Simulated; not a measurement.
# SiO2: convergence and level of theory in optics

Settings are changed, step by step, from a base run on SiO2.

Main program and level: unnamed code; DFT, PBE, plane-wave PAW, default files, scalar-relativistic, independent-particle optical response without local fields.

Most raw output is cut from this account.

## (1) Set-up

Symmetry: P3_221, No. 154, trigonal system. Conventional cell: a = 4.916 Å, b = 4.916 Å, c = 5.408 Å, α = 90.00°, β = 90.00°, γ = 120.00°. Si has 4 O at 1.61 Å nearest. Nearest to O lie 2 Si at 1.61 Å. Farther neighbours and most contacts between anions are not listed.

## (2) Spectrum

The spectrum is a sum over vertical transitions between filled and empty bands at the fixed density, so many empty bands are needed.

The input, input.yaml:

```yaml
crystal:
  lattice:
    - [4.91636, 0.0, 0.0]
    - [-2.45818, 4.2576926541, 0.0]
    - [0.0, 0.0, 5.4084]
  atoms:
    - { symbol: Si, position: [0.53027, 0.53027, 0.0] }
    - { symbol: Si, position: [0.0, 0.46973, 0.3333333333] }
    - { symbol: Si, position: [0.46973, 0.0, 0.6666666667] }
    - { symbol: O, position: [0.58646, 0.85404, 0.8810866667] }
    - { symbol: O, position: [0.14596, 0.73242, 0.5477533333] }
    - { symbol: O, position: [0.26758, 0.41354, 0.21442] }
    - { symbol: O, position: [0.85404, 0.58646, 0.1189133333] }
    - { symbol: O, position: [0.73242, 0.14596, 0.4522466667] }
    - { symbol: O, position: [0.41354, 0.26758, 0.78558] }
kpoints:
  mp_grid: { grid: [5, 5, 4] }
scf:
  occupations: { method: fixed }
hamiltonian:
  xc: pbe
  pseudopotentials: { kind: paw }
output:
  optics:
    e_range: [0, 14]
    de: 0.05
    sigma: 0.15
    nscf_kmesh: { grid: [6, 6, 4] }
    bands: { spectra_wanted_up_to: 14 }
```

Launch:

```bash
$ dft run input.yaml --threads 4 --pin off --max-ram 8192MiB --backend cpu --events-out ev --progress --plain --runs-dir out
```

It took 26 s on 4 threads of Intel Xeon Platinum 8488C (Sapphire Rapids), shared host; peak memory 1 GiB.

Numbers from this step:

- electronic dielectric constant ε∞, mean over x, y and z (by symmetry where fewer were run): 2.567
- absorption onset, first axis (α over 10⁴ cm⁻¹, or the direct gap if that lies higher): 7.324 eV
- main peak of Im epsilon, first axis: 10.31 eV
- least direct gap on the mesh: 6.304 eV
- bands summed: 57
- spectra valid up to: 22.32 eV
- program's estimate of the k-sum error in Im epsilon: 0.07 %
- electrons in the f-sum: 25.30

The Im ε has structure finer than the step of the table below, so its rows give means over 0.5 eV, whole bins alone (the curve runs from 0 to 14 eV). Peaks (eV: height): E ∥ x or y 10.30: 3.79, 12.30: 2.74; E ∥ z 9.90: 3.57, 10.90: 2.88, 11.85: 3.08, 12.90: 2.73.

Table of Im ε by photon energy; means over each step:

```
photon energy (eV)  E ∥ x or y    E ∥ z
               6.0      7.5e-5        0
               6.5     0.00269   8.2e-4
               7.0      0.0166  0.00743
               7.5       0.199    0.208
               8.0       0.592    0.621
               8.5       0.876    0.922
               9.0        1.36     1.60
               9.5        2.44     3.34
              10.0        3.25     3.30
              10.5        3.54     2.41
              11.0        2.92     2.66
              11.5        2.36     2.27
              12.0        2.54     2.77
              12.5        2.59     2.37
              13.0        2.27     2.54
              13.5        2.29     2.01
```

## (3) Functional LDA

The cell stays as it is, so only the potential changes with the functional.

This step: DFT, LDA, plane-wave PAW, default files, scalar-relativistic, independent-particle optical response without local fields.

input.yaml: that of step 2 with these lines changed.

```diff
@@ -20,3 +20,3 @@
 hamiltonian:
-  xc: pbe
+  xc: lda
   pseudopotentials: { kind: paw }
```

The job ended after 34 s (4 threads; peak memory 0.99 GiB).

This step gave:

```
electronic dielectric constant ε∞, mean over x, y and z (by symmetry where fewer were run) : 2.631
absorption onset, first axis (α over 10⁴ cm⁻¹, or the direct gap if that lies higher)      : 7.099 eV
main peak of Im epsilon, first axis                                                        : 10.03 eV
least direct gap on the mesh                                                               : 6.069 eV
bands summed                                                                               : 58
spectra valid up to                                                                        : 23.23 eV
electrons in the f-sum                                                                     : 25.50
```

The runs together, line E ∥ x or y. Table of Im ε, E ∥ x or y by photon energy; read off at these points:

```
photon energy (eV)  base run  functional LDA
              5.50         0               0
              6.00         0          5.2e-4
              6.50   0.00266         0.00530
              7.00    0.0146          0.0359
              7.50     0.177           0.428
              8.00     0.595           0.745
              8.50     0.871            1.04
              9.00      1.31            1.96
              9.50      2.48            2.82
             10.00      3.25            4.03
             10.30      3.79            3.64
             10.50      3.50            3.42
             11.00      2.95            2.53
             11.50      2.38            2.35
             12.00      2.61            2.82
             12.30      2.74            2.57
             12.50      2.57            2.51
             13.00      2.24            2.23
             13.50      2.35            2.23
             14.00      2.18            2.46
```

ε∞ goes from 2.57 to 2.63, the least direct gap goes from 6.30 to 6.07 eV, the onset goes from 7.32 to 7.10 eV and the main peak goes from 10.3 to 10.0 eV, at 1.3 times the base run's time.

## (4) Functional r2SCAN

r2SCAN is a meta-GGA; through the kinetic-energy density it tends to open gaps somewhat over a GGA.

This step: DFT, r2SCAN, plane-wave PAW, default files, scalar-relativistic, independent-particle optical response without local fields.

input.yaml: that of step 3 with these lines changed.

```diff
@@ -20,3 +20,3 @@
 hamiltonian:
-  xc: lda
+  xc: r2scan
   pseudopotentials: { kind: paw }
```

Run time: 46 s. Hardware: 4 threads; peak memory 1.3 GiB.

Numbers from this step:

```
electronic dielectric constant ε∞, mean over x, y and z (by symmetry where fewer were run) : 2.417
absorption onset, first axis (α over 10⁴ cm⁻¹, or the direct gap if that lies higher)      : 8.007 eV
main peak of Im epsilon, first axis                                                        : 11.11 eV
least direct gap on the mesh                                                               : 6.952 eV
bands summed                                                                               : 57
spectra valid up to                                                                        : 23.57 eV
electrons in the f-sum                                                                     : 26.24
```

The runs together, line E ∥ x or y. Im ε, E ∥ x or y against photon energy; read off at these points:

```
photon energy (eV)  base run  functional r2SCAN
              6.00         0                  0
              6.50   0.00266                  0
              7.00    0.0146            0.00110
              7.50     0.177            0.00553
              8.00     0.595             0.0435
              8.50     0.871              0.432
              9.00      1.31              0.672
              9.50      2.48              0.901
             10.00      3.25               1.42
             10.30      3.79               1.97
             10.50      3.50               2.26
             11.00      2.95               3.46
             11.10      2.68               3.55
             11.50      2.38               3.12
             12.00      2.61               2.59
             12.30      2.74               2.31
             12.50      2.57               2.18
             13.00      2.24               2.47
             13.50      2.35               2.21
             14.00      2.18               2.00
```

ε∞ goes from 2.57 to 2.42, the least direct gap goes from 6.30 to 6.95 eV, the onset goes from 7.32 to 8.01 eV and the main peak goes from 10.3 to 11.1 eV, at 1.8 times the base run's time.

## (5) Static response with local fields, r2SCAN

A static field by perturbation theory: the induced potential is included, and the Born charges come with it.

This step: DFT, r2SCAN, plane-wave PAW, default files, scalar-relativistic, static field response by perturbation theory with local fields.

input.yaml: that of step 4 with these lines changed.

```diff
@@ -22,8 +22,2 @@
   pseudopotentials: { kind: paw }
-output:
-  optics:
-    e_range: [0, 14]
-    de: 0.05
-    sigma: 0.15
-    nscf_kmesh: { grid: [6, 6, 4] }
-    bands: { spectra_wanted_up_to: 14 }
+dielectric: {}
```

It took 46 s on 4 threads; peak memory 1.8 GiB.

This step gave:

```
electronic dielectric constant ε∞, mean over x, y and z (by symmetry where fewer were run) : 2.376
```

ε∞ with local fields:

```
2.37 0.00 0.00
0.00 2.37 0.00
0.00 0.00 2.39
```

Diagonal elements. Born, by row:

```
atom  Z*xx (e)  Z*yy (e)  Z*zz (e)
 Si1     3.497     3.181     3.451
 Si2     3.497     3.181     3.451
 Si3     3.023     3.655     3.451
  O4    -1.423    -1.916    -1.725
  O5    -1.331    -2.008    -1.725
  O6    -2.255    -1.084    -1.725
  O7    -2.255    -1.084    -1.725
  O8    -1.423    -1.916    -1.725
  O9    -1.331    -2.008    -1.725
```

The principal values of the ε∞ with local fields are 2.37, 2.37 and 2.39.

## (6) Runs side by side

Missteps, static runs and runs along another axis are left out of this table.

Times are for 4 threads of Intel Xeon Platinum 8488C (Sapphire Rapids), shared host. The runs compared:

```
no.                run  electronic dielectric constant ε∞, mean over x, y and z (by symmetry where fewer were run)  least direct gap on the mesh (eV)  absorption onset, first axis (α over 10⁴ cm⁻¹, or the direct gap if that lies higher) (eV)  main peak of Im epsilon, first axis (eV)  time  memory (GiB)
  1           spectrum                                                                                       2.567                              6.304                                                                                       7.324                                     10.31  26 s           1.0
  2     functional LDA                                                                                       2.631                              6.069                                                                                       7.099                                     10.03  34 s          0.99
  3  functional r2SCAN                                                                                       2.417                              6.952                                                                                       8.007                                     11.11  46 s           1.3
```

## (7) Results

```json
{
 "electronic dielectric constant ε∞, mean over x, y and z (by symmetry where fewer were run) (independent particles)": "2.57",
 "absorption onset, first axis (α over 10⁴ cm⁻¹, or the direct gap if that lies higher)": "7.32 eV",
 "main peak of Im epsilon, first axis": "10.3 eV",
 "electronic dielectric constant ε∞, mean over x, y and z (by symmetry where fewer were run) (static response with local fields, r2SCAN)": "2.38"
}
```

In words: ε∞ moves most in “functional r2SCAN” (-6 %) and “functional LDA” (+2 %). The absorption coefficient passes 10⁴ cm⁻¹ only at 7.32 eV, 1.02 eV above the least direct gap: the lowest transitions are weak or forbidden for this polarisation, or few states take part. Across the runs of step 6 the electronic dielectric constant ε∞, mean over x, y and z (by symmetry where fewer were run) runs from 2.42 (functional r2SCAN) to 2.63 (functional LDA), while the wall time spans a factor of 1.8. In the base spectrum excitons and phonon-assisted transitions are missing, and so are local fields; PBE gaps are as a rule too small, which pulls the onset down and ε∞ up. In the base run ε includes the program's bounded estimate of what the bands above those summed add.

[Logs are printed without paths, hosts, clocks, repeated set-up lines and the standing remarks that a program may print on its own settings, such as how far it seeks lower states.]

[Hosts, paths, dates, database ids (printed as entryN), source tags and the programs' standing remarks are cut or masked in the printed files.]
